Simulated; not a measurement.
# FeSb: which magnetic order is lowest

A self-consistent run ends on one state, which hangs on the start. Several orders of FeSb are therefore started and their energies compared.

Program: an electronic-structure code. Level of theory: r²SCAN; plane-wave spin-polarised DFT, collinear, default PAW files, self-consistent single point. Results are calculated unless marked as measured.

Most raw output is cut from this account.

The database entry behind the starting cell differs from later determinations by our own check (0.1 to 0.3 % short, probably kX units), so it need not match the best structure at ambient conditions.

In doubt: couplings from runs with rigid moments are approximate, which bears on exchange couplings and what follows from them.

### Step 1. Set-up

Symmetry: P6_3/mmc, No. 194, hexagonal system. The conventional cell has a = 4.060 Å, b = 4.060 Å, c = 5.130 Å, α = 90.00°, β = 90.00°, γ = 120.00°. Nearest to Fe lie 2 Fe at 2.56 Å and 6 Sb at 2.67 Å. Nearest to Sb lie 6 Fe at 2.67 Å. Farther neighbours are not listed.

### Step 2. Order 1, typed as ferro ++

A self-consistent run from these starting moments shows which magnetic state they lead to.

All moments start parallel, the simplest order.

input.yaml

```yaml
crystal:
  lattice:
    - [4.06, 0.0, 0.0]
    - [-2.03, 3.5160631394, 0.0]
    - [0.0, 0.0, 5.13]
  atoms:
    - { symbol: Fe, position: [0.0, 0.0, 0.0], spin: 2.8 }
    - { symbol: Fe, position: [0.0, 0.0, 0.5], spin: 2.8 }
    - { symbol: Sb, position: [0.3333333333, 0.6666666667, 0.25] }
    - { symbol: Sb, position: [0.6666666667, 0.3333333333, 0.75] }
magnetization:
  spin_polarized: true
kpoints:
  mp_grid: { grid: [10, 10, 8] }
hamiltonian:
  xc: r2scan
scf:
  occupations: { method: fermi_dirac, width: 0.1 }
  lower_state_search: "off"
checkpoint:
  write: ground.run
  compress: false
  write_wavefunctions: false
  write_every: 100000
```

Run with:

```
$ dft run input.yaml --threads 2 --pin off --max-ram 5120MiB --backend cpu --events-out ev --progress --plain --runs-dir out
```

Run time: 42 s. Hardware: 2 threads of Arm Neoverse V2, shared host; peak memory 0.73 GiB.

Site moment by atom:

| atom | site moment (μB) |
| --- | --- |
| Fe1 | 2.50 |
| Fe2 | 2.50 |
| Sb3 | -0.09 |
| Sb4 | -0.09 |

The run ends ferromagnetic, with moments up to 2.50 μB.

### Step 3. Start 2: antiferro q=(0,0,1/2) +−+−

Wavevectors q are in fractions of the reciprocal vectors of the first cell as typed.

Opposed moments come next; the k mesh has the same density, so that energies compare.

The cell is doubled to 8 atoms to hold this order.

input.yaml, the sections that differ from step 2:

```yaml
crystal:
  lattice:
    - [4.06, 0.0, 0.0]
    - [-2.03, 3.5160631394, 0.0]
    - [0.0, 0.0, 10.26]
  atoms:
    - { symbol: Fe, position: [0.0, 0.0, 0.0], spin: 2.8 }
    - { symbol: Fe, position: [0.0, 0.0, 0.5], spin: -2.8 }
    - { symbol: Fe, position: [0.0, 0.0, 0.25], spin: 2.8 }
    - { symbol: Fe, position: [0.0, 0.0, 0.75], spin: -2.8 }
    - { symbol: Sb, position: [0.3333333333, 0.6666666667, 0.125] }
    - { symbol: Sb, position: [0.3333333333, 0.6666666667, 0.625] }
    - { symbol: Sb, position: [0.6666666667, 0.3333333333, 0.375] }
    - { symbol: Sb, position: [0.6666666667, 0.3333333333, 0.875] }
kpoints:
  mp_grid: { grid: [10, 10, 4] }
# magnetization, hamiltonian, scf, checkpoint: as in step 2
```

Run time: 2.5 min. Hardware: 2 threads; peak memory 1.3 GiB; 5 min of CPU time.

Site moment by atom:

| atom | site moment (μB) |
| --- | --- |
| Fe1 | 2.39 |
| Fe2 | -2.39 |
| Fe3 | 2.39 |
| Fe4 | -2.39 |
| Sb5 | -0.06 |
| Sb6 | 0.06 |
| Sb7 | 0.00 |
| Sb8 | 0.00 |

The run ends antiferromagnetic, with moments up to 2.39 μB, 33.3 meV an atom above the first run in free energy.

### Step 4. Order 3, typed as antiferro +−

input.yaml, the sections that differ from step 3:

```yaml
crystal:
  lattice:
    - [4.06, 0.0, 0.0]
    - [-2.03, 3.5160631394, 0.0]
    - [0.0, 0.0, 5.13]
  atoms:
    - { symbol: Fe, position: [0.0, 0.0, 0.0], spin: 2.8 }
    - { symbol: Fe, position: [0.0, 0.0, 0.5], spin: -2.8 }
    - { symbol: Sb, position: [0.3333333333, 0.6666666667, 0.25] }
    - { symbol: Sb, position: [0.6666666667, 0.3333333333, 0.75] }
kpoints:
  mp_grid: { grid: [10, 10, 8] }
# magnetization, hamiltonian, scf, checkpoint: as in step 3
```

It took 57 s on 2 threads; peak memory 0.85 GiB.

Site moment by atom:

| atom | site moment (μB) |
| --- | --- |
| Fe1 | 2.38 |
| Fe2 | -2.38 |
| Sb3 | 0.00 |
| Sb4 | 0.00 |

The run ends antiferromagnetic, with moments up to 2.38 μB, 59.7 meV an atom above the first run in free energy.

### Step 5. Order 4, typed as antiferro q=(0,1/2,0) +−+−

The cell is doubled to 8 atoms to hold this order.

input.yaml, the sections that differ from step 4:

```yaml
crystal:
  lattice:
    - [4.06, 0.0, 0.0]
    - [-4.06, 7.0321262788, 0.0]
    - [0.0, 0.0, 5.13]
  atoms:
    - { symbol: Fe, position: [0.0, 0.0, 0.0], spin: 2.8 }
    - { symbol: Fe, position: [0.0, 0.5, 0.0], spin: -2.8 }
    - { symbol: Fe, position: [0.0, 0.0, 0.5], spin: 2.8 }
    - { symbol: Fe, position: [0.0, 0.5, 0.5], spin: -2.8 }
    - { symbol: Sb, position: [0.3333333333, 0.3333333334, 0.25] }
    - { symbol: Sb, position: [0.3333333333, 0.8333333333, 0.25] }
    - { symbol: Sb, position: [0.6666666667, 0.1666666666, 0.75] }
    - { symbol: Sb, position: [0.6666666667, 0.6666666666, 0.75] }
kpoints:
  mp_grid: { grid: [10, 5, 8] }
# magnetization, hamiltonian, scf, checkpoint: as in step 4
```

It took 3.3 min on 2 threads; peak memory 2 GiB.

The run ends antiferromagnetic, with moments up to 2.46 μB, 46.7 meV an atom below the first run in free energy.

### Step 6. Energies of the orders

Lowest of the starts tried; no proof of the ground state. Ranking, by row:

| typed order | final state | order kept | energy over the lowest (meV an atom) | energy (meV a magnetic atom) | largest moment (μB) | net moment (μB a cell) | atoms |
| --- | --- | --- | --- | --- | --- | --- | --- |
| antiferro q=(0,1/2,0) +-+- | antiferromagnetic | yes | 0 | 0 | 2.455 | 0 | 8 |
| ferro ++ | ferromagnetic | yes | 46.65 | 93.3 | 2.496 | 4.633 | 4 |
| antiferro q=(0,0,1/2) +-+- | antiferromagnetic | yes | 79.98 | 160 | 2.388 | 0 | 8 |
| antiferro +- | antiferromagnetic | yes | 106.3 | 212.7 | 2.38 | 0 | 4 |

### Step 7. Against a Heisenberg model

Couplings from a run on the lowest state (rigid moments), the nearest shells, then any above a tenth of the largest J:

| pair | distance (Å) | mean J (meV) | range within the shell (meV) |
| --- | --- | --- | --- |
| Fe–Fe | 2.56 | 53.6 | 0 |
| Fe–Fe | 4.06 | -10.0 | 0.71 |
| Fe–Fe | 4.80 | -0.581 | 1.3 |
| Fe–Fe | 5.13 | -0.112 | 0 |
| Fe–Fe | 6.54 | -1.50 | 1.4 |
| Fe–Fe | 7.03 | 0.210 | 0.39 |
| Fe–Fe | 7.49 | 0.484 | 0.20 |
| Fe–Fe | 7.70 | -0.169 | 0 |

With E = −Σ J e·e over ordered pairs, summed pair by pair out to 8.70 Å, the orders cost (meV a magnetic atom):

| typed order | self-consistent | from the couplings |
| --- | --- | --- |
| antiferro q=(0,1/2,0) +-+- | 0.0 | 0.0 |
| ferro ++ | 93.3 | 104.8 |
| antiferro q=(0,0,1/2) +-+- | 160.0 | 181.3 |
| antiferro +- | 212.7 | 308.7 |

### Step 8. Results

| Quantity | Value |
| --- | --- |
| lowest state found | antiferromagnetic (typed antiferro q=(0,1/2,0) +−+−) |
| largest site moment in that state | 2.46 μB |
| net moment a cell in that state | 0 μB |
| next state | ferromagnetic, 93.3 meV a magnetic atom higher |

**Reading.** Of the runs that finished, the antiferromagnetic state from the start «antiferro q=(0,1/2,0) +−+−» lies lowest, with moments up to 2.46 μB, 93 meV a magnetic atom below the next, a ferromagnetic state. The moments on Fe change by no more than 5 % between the orders, so they keep their size. A coupling run on the lowest state with moments reads a negative rotation (-98 meV a cell at q = (0.29, -0.29, 0.00) of its cell, a point of a coarse mesh), so another order, collinear or not, may lie lower; for orders in the ranking the self-consistent energies outweigh this reading. The couplings rank the orders as the self-consistent runs do; the largest miss is 96.0 meV, on an order at 213 meV.

**Limits.** Only free energies at a smearing of 0.1 eV are compared; with states at the Fermi level the differences shift at zero width. Only 4 distinct end states were reached, which is no proof of the ground state: further patterns and wavevectors are not in the ranking. The cell is a database entry; whether it is the phase that this substance takes at low temperature was not checked, so the results belong to this structure alone. The program's own search for lower states was off in the run that this rests on.

[Logs and program files are shortened in this print: banners, set-up blocks, solver, clock and traceback lines can be left out without a mark of their own.]

[Logs are printed without paths, hosts, clocks, repeated set-up lines and the standing remarks that a program may print on its own settings, such as how far it seeks lower states.]

[Hosts, paths, dates, database ids (printed as entryN), source tags and the programs' standing remarks are cut or masked in the printed files.]

[Where a cell is said to come from a database of computed structures, the database is the Materials Project.]
